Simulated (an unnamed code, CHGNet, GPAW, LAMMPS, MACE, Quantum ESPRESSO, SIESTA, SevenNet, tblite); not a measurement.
# 48Ga2O3-52ZnO (mol %) with crystalline order left by the classical run (93 atoms) in tblite

Wanted: tblite inputs and outputs for 48Ga2O3-52ZnO (mol %) with crystalline order left by the classical run (93 atoms), checked against a plane-wave reference.

Program: tblite 0.8.0. Level of theory: the method is named at each step. Results are calculated unless marked as measured.

## 1. Starting point

The cell holds 93 atoms: 26 Ga, 14 Zn and 53 O. Its edges and angles: a = 10.069 Å, b = 10.069 Å, c = 10.069 Å, α = 90.0°, β = 90.0°, γ = 90.0°. 93 atoms (26 Fe, 14 Zn, 53 O) placed at random at 4.69 g/cm³, melted at 5000 K for 10 ps at fixed volume with the Morse and Coulomb pair potential with partial charges (Pedone, Malavasi, Menziani, Cormack and Segre, J. Phys. Chem. B 110, 11780 (2006)). Quenched from 5000 K to 300 K at 20 K/ps and fixed volume, held 10 ps at zero pressure, then minimised at fixed cell. Then Fe was replaced by Ga and the cell scaled by 1.005 (the potential has no terms for the new elements, so the cell is a start for a DFT relaxation).

The yardstick, on the same geometry:

- method: Kohn-Sham DFT, PBE, SSSP efficiency 1.3.0 pseudopotentials, plane waves (Quantum ESPRESSO 7.5); sssp-pbe-1.3.0-efficiency, cutoffs 60/480 Ry, Γ point
- r.m.s. force component: 0.3637 eV/Å
- longest force: 1.364 eV/Å
- pressure: 4.026 GPa
- gap (highest filled to lowest empty level): 0.8235 eV
- time: 8.5 min on 4 MPI ranks of Arm Neoverse V2, shared host
- CPU time: 34 min

## 2. GFN1-xTB

Method: GFN1-xTB tight binding, diagonalisation.

Input file run.py:

```python
import numpy as np
from ase.io import read
from tblite.ase import TBLite

atoms = read("structure.xyz")
atoms.calc = TBLite(method="GFN1-xTB", electronic_temperature=580, accuracy=1.0, max_iterations=250, mixer_damping=0.4, verbosity=1)
energy = atoms.get_potential_energy()
forces = atoms.get_forces()
print(f"energy {energy:.6f} eV")
print("forces (eV/A)")
for i, (a, f) in enumerate(zip(atoms, forces)):
    print(f"{i:4d} {a.symbol:2s} {f[0]:10.5f} {f[1]:10.5f} {f[2]:10.5f}")
stress = -atoms.get_stress(voigt=False) * 160.21766
print("stress (GPa, compression positive)")
for row in stress:
    print(" ".join(f"{x:10.4f}" for x in row))
print("charges (e)")
print(np.array2string(atoms.get_charges(), precision=4, suppress_small=True, max_line_width=110, threshold=100000))
```

Input file structure.xyz:

```xyz
93
Lattice="10.06936 0.00000 0.00000 0.00000 10.06936 0.00000 0.00000 0.00000 10.06936" Properties=species:S:1:pos:R:3 pbc="T T T"
Ga 6.19437 2.80563 10.04338
Ga 5.82261 2.15202 5.39909
Ga 3.46910 9.36984 6.90104
Ga 9.34557 1.30942 9.91540
Ga 2.80704 1.13723 4.40867
Ga 6.54508 0.27268 7.87645
Ga 1.52531 9.13512 9.08438
Ga 0.98176 3.82998 7.75794
Ga 6.42395 5.62857 9.46429
Ga 6.13204 7.52916 7.12025
Ga 0.98881 3.53082 2.64099
Ga 0.79125 1.01902 6.74687
Ga 3.09804 6.60560 6.36202
Ga 4.49315 0.09264 10.05617
Ga 8.30783 3.00409 7.73407
Ga 7.02660 0.69992 2.26198
Ga 9.12244 4.22591 0.76376
Ga 3.95665 7.42837 9.26019
Ga 0.81803 8.68684 4.89371
Ga 4.37554 2.85164 2.36388
Ga 3.92916 5.38378 1.22876
Ga 3.13046 3.90067 5.43292
Ga 3.77108 2.01498 7.71746
Ga 5.40503 9.30177 4.69776
Ga 8.53197 8.36633 9.61624
Ga 2.14145 2.19391 0.40972
Zn 0.48242 0.38616 2.21526
Zn 6.00365 4.78133 6.22971
Zn 3.02353 8.66609 2.30659
Zn 8.55946 5.72020 7.39051
Zn 3.73080 4.65406 8.45383
Zn 7.77002 7.30975 4.44905
Zn 6.32245 7.90787 1.67615
Zn 4.86431 6.31903 3.69022
Zn 1.70615 6.08723 3.46527
Zn 10.03643 7.59542 1.81802
Zn 8.93072 3.19098 4.80752
Zn 7.04926 4.03912 2.78055
Zn 0.98962 6.05098 9.98870
Zn 8.17411 0.18246 5.40020
O 3.18182 8.78824 0.33712
O 9.07259 8.65139 4.67621
O 4.27424 5.44611 5.27232
O 3.80058 1.53618 0.99586
O 0.01098 2.10651 8.14219
O 0.49149 5.67862 1.81742
O 2.06523 9.89677 5.61749
O 9.04782 3.64017 2.88266
O 5.93136 9.73294 1.13603
O 9.43570 4.08111 6.51971
O 5.16548 4.70662 2.60947
O 0.29533 9.45845 7.56652
O 5.38590 1.49510 8.89135
O 3.31181 6.73771 2.56587
O 1.00029 0.49733 0.25194
O 5.14121 8.93787 8.43933
[... 33 atom lines left out ...]
O 8.20280 7.93949 1.38272
O 2.64623 7.89901 7.84051
O 4.98826 4.18624 9.90926
O 0.30893 7.86226 9.90503
```

Launch:

```sh
> OMP_NUM_THREADS=1 python run.py > output.txt
```

The program printed:

```text
------------------------------------------------------------
  cycle        total energy    energy error   density error
------------------------------------------------------------
      1     -241.1907364341  -2.4099311E+02   1.0839607E+00
      2     -204.1136532513   3.7077083E+01   1.1875817E+00
      3     -285.7049796654  -8.1591326E+01   4.6508436E-01
      4     -287.2520635064  -1.5470838E+00   2.7057537E-01
      5     -293.5352370300  -6.2831735E+00   1.1374532E-01
      6     -294.3410351644  -8.0579813E-01   8.7120653E-02
      7     -294.6567193162  -3.1568415E-01   4.2186374E-02
      8     -294.7109697849  -5.4250469E-02   2.1698825E-02
      9     -294.7289443513  -1.7974566E-02   1.1158127E-02
     10     -294.7310881597  -2.1438084E-03   6.9623366E-03
     11     -294.7324168361  -1.3286765E-03   3.8137589E-03
     12     -294.7331375016  -7.2066554E-04   2.0522363E-03
     13     -294.7334026125  -2.6511084E-04   9.2982277E-04
     14     -294.7334514974  -4.8884897E-05   3.8413399E-04
     15     -294.7334589683  -7.4709109E-06   1.6841645E-04
     16     -294.7334597595  -7.9122680E-07   1.0518840E-04
     17     -294.7334602845  -5.2499399E-07   5.0138101E-05
     18     -294.7334603775  -9.3014364E-08   2.1873701E-05
     19     -294.7334603988  -2.1263986E-08   1.0909803E-05
------------------------------------------------------------
energy -8020.105965 eV
forces (eV/A)
   0 Ga   -0.36443   -0.00014    0.09257
   1 Ga    0.31780    0.34929    0.26980
   2 Ga    0.55806    0.40743    0.36537
   3 Ga   -0.21166   -0.24209    0.37431
   4 Ga    0.09640   -0.39832   -0.83143
   5 Ga    0.14166   -0.32952   -0.30456
   6 Ga   -0.68419    0.12538   -0.56637
   7 Ga   -0.53318    0.59638    0.38105
   8 Ga    0.09034   -0.21641   -0.05317
   9 Ga    0.23012   -0.17841   -0.03604
  10 Ga    0.10341   -0.01761    0.77232
  11 Ga   -1.09930   -0.25648   -0.61256
  12 Ga   -0.26173    0.15012   -0.47260
  13 Ga    0.35102   -0.44090    0.32777
  14 Ga   -0.42942    0.52637   -0.42554
  15 Ga   -0.17952    0.05875   -0.27216
  16 Ga    0.30305    1.09402   -0.11927
  17 Ga    0.11512   -0.26275   -0.18514
  18 Ga   -0.25805   -0.90556   -0.97296
  19 Ga    0.22745    0.62975    0.14303
  20 Ga   -0.28496    0.33161    0.42564
  21 Ga   -0.27967    0.10303   -0.04558
  22 Ga   -0.35556   -0.10474   -0.38031
  23 Ga   -0.34723   -0.33634   -0.52790
[...]
85 O     0.12589    0.54613    0.47869
  86 O     0.25443    0.41421    0.43451
  87 O    -0.18721   -0.01783   -0.90212
  88 O     0.47266   -0.30934    0.33697
  89 O    -0.09169    0.21586   -0.77127
  90 O    -0.28373   -0.49161   -0.08892
  91 O     0.83805   -0.23660    0.08644
  92 O    -0.02622    0.93231   -1.20625
stress (GPa, compression positive)
    7.0292    -0.3112    -1.5283
   -0.3112    12.1233    -0.1911
   -1.5283    -0.1911     8.1967
charges (e)
[ 0.4604  0.4351  0.5028  0.4514  0.45    0.4564  0.4375  0.4207  0.4538  0.4513  0.4173  0.443   0.4401
  0.4513  0.4403  0.3876  0.4201  0.4817  0.3589  0.4586  0.4483  0.4579  0.4739  0.4313  0.3866  0.4648
  0.5847  0.605   0.5692  0.5679  0.6429  0.5156  0.5773  0.5746  0.572   0.5351  0.5466  0.5672  0.582
  0.5915 -0.3554 -0.3992 -0.3995 -0.3263 -0.3029 -0.4494 -0.2636 -0.4101 -0.3715 -0.3846 -0.4215 -0.4032
 -0.2879 -0.4477 -0.3314 -0.368  -0.3674 -0.3439 -0.3484 -0.394  -0.3412 -0.4311 -0.3709 -0.3931 -0.3788
 -0.3691 -0.3696 -0.357  -0.3744 -0.2741 -0.3414 -0.3912 -0.3484 -0.3715 -0.3091 -0.298  -0.3735 -0.4063
 -0.34   -0.2982 -0.427  -0.3169 -0.4063 -0.421  -0.4386 -0.33   -0.397  -0.325  -0.4297 -0.4455 -0.3293
 -0.3659 -0.3677]
```

Banners, paths, timers and routine set-up lines are dropped from the logs unmarked, and long logs keep their key lines alone; longer cuts are marked.

Numbers from this run, and their distance from the reference:

| Quantity | Value |
| --- | --- |
| r.m.s. force component | 0.3963 eV/Å |
| r.m.s. difference of force components | 354.7 meV/Å |
| longest difference of force vectors | 1249 meV/Å |
| force difference over r.m.s. force | 97.52 % |
| slope of forces against the reference's | 0.6182 |
| correlation of force components | 0.5673 |
| pressure | 9.116 GPa |
| pressure difference | 5.091 GPa |

Length of the force difference by element (eV/Å):

```csv
element,atoms,mean,most
Ga,26,0.63,1.1
O,53,0.55,1.2
Zn,14,0.55,0.90
```

A closer look about O93, which bears the longest force: 9 atoms, nearest first, numbered in the order of the input, with positions taken from that point.

```csv
atom,x,y,z,distance (Å),bonds,Mulliken charge (e),Fx,Fy,Fz (eV/Å)
O93,0.00,0.00,0.00,0.00,4,-0.37,-0.03,0.93,-1.21
Ga25,-1.85,0.50,-0.29,1.94,4,0.39,-0.15,-0.76,0.93
Zn39,0.68,-1.81,0.08,1.94,4,0.58,-0.01,-0.13,0.07
Ga7,1.22,1.27,-0.82,1.94,6,0.44,-0.68,0.13,-0.57
Zn36,-0.34,-0.27,1.98,2.03,4,0.54,-0.12,-0.21,0.52
O90,-2.18,0.08,1.55,2.67,3,-0.45,-0.09,0.22,-0.77
O55,0.69,2.70,0.42,2.82,4,-0.33,0.16,0.40,-0.67
O52,-0.01,1.60,-2.34,2.83,2,-0.40,0.52,0.24,0.29
O46,0.18,-2.18,1.98,2.95,5,-0.45,-0.49,-0.77,-0.01
```

Atoms are counted from 1 here, from 0 in the log.

Forces lie 98 % from the reference's.

## 3. Results

| Quantity | Value |
| --- | --- |
| force difference from the reference | tblite GFN1-xTB, 98 % |

In words: Tight binding differs by 98 % (tblite GFN1-xTB); it is another model, with fitted parameters of its own, and the xTB methods hold dispersion. Its pressure misses by +5.1 GPa. Periodic xTB results under one method name differ between programs and library versions. The reference's pressure holds the uncorrected Pulay stress of its 60 Ry basis, so small pressure differences, and their order, may be the reference's own error. The quench rate of 20 K/ps is many orders above laboratory rates, so the cell is likely richer in defects and strain than a real sample. The network of bonds at the start is that of the classical potential that made the cell, and needn't be the one that DFT or experiment would give. The reference's stress is far from hydrostatic: its diagonal is 1.4, 8.8, 1.9 GPa, compression counted positive. The reference's pressure of 4.0 GPa belongs to a cell and atoms that aren't relaxed at this level. The electronic-structure runs sample only Γ, in a cell whose shortest periodic width is 10 Å.

[Also dropped from logs without a mark: logging warnings of Python, and SIESTA's first energy breakdown and zero terms.]

[Logs are printed without paths, hosts, clocks, repeated set-up lines and the standing remarks that a program may print on its own settings, such as how far it seeks lower states.]

[Hosts, paths, dates, database ids (printed as entryN), source tags and the programs' standing remarks are cut or masked in the printed files.]
